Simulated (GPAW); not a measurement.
Two runs on SnS2 (Berndtite-2T).

The database entry behind the starting cell differs from later determinations by our own check (c about 0.5 % short), so it need not match the best structure at ambient conditions.

```xyz
3
Lattice="3.6390 0.0000 0.0000 -1.8195 3.1515 0.0000 0.0000 0.0000 5.8680" Properties=species:S:1:pos:R:3 pbc="T T T"
Sn    0.0000    0.0000    0.0000
S     0.0000    2.1010    1.4670
S     1.8195    1.0505    4.4010
```

The cell and positions come from the Crystallography Open Database and are kept as given unless a step says otherwise.

The first (GPAW, G0W0 on PBE, PAW, 3×3×2 mesh, 152 bands, screening to 100 eV, Godby-Needs plasmon pole) moved the gap on the mesh from 1.92 eV to 2.84 eV.

Question: What gap does the second give (GPAW, G0W0 on PBE, PAW, 3×3×2 mesh, 152 bands, screening to 100 eV, full frequency, Hilbert transform)?

2.85 eV, that is +0.004 eV from the first. These two treatments agree here; that need not hold for other pole counts or grids.

These stock PAW sets were not made for GW.

In the G0W0 run levels were corrected at 2 k points alone, so a gap called «on the mesh» is the least over those, and an edge elsewhere would be missed.

Measured cost of this study's runs, whether or not they are used above (GPAW, PBE, SnS2, 3 atoms, k-mesh 3×3×2, cutoff 450 eV), all on 4 MPI ranks of Arm Neoverse V1, shared host:

| run | bands | screening cutoff | frequencies | wall time |
| --- | --- | --- | --- | --- |
| states at fixed density | 162 | – | – | 11 s |
| G0W0 | 152 | 100 eV | plasmon pole | 16 s |
| G0W0 | 152 | 100 eV | full frequency | 46 s |

Each time is that of one step. Some steps read the files of earlier runs, which need not all be listed here.

[Paths, hosts, dates, memory and timing lines, banners, echoed tables and standing remarks are left out of the program output.]

[Logs are printed without paths, hosts, clocks, repeated set-up lines and the standing remarks that a program may print on its own settings, such as how far it seeks lower states.]

[Runs of the session that timed out or met a known fault of the program may be left out.]

[Hosts, paths, dates, database ids (printed as entryN), source tags and the programs' standing remarks are cut or masked in the printed files.]
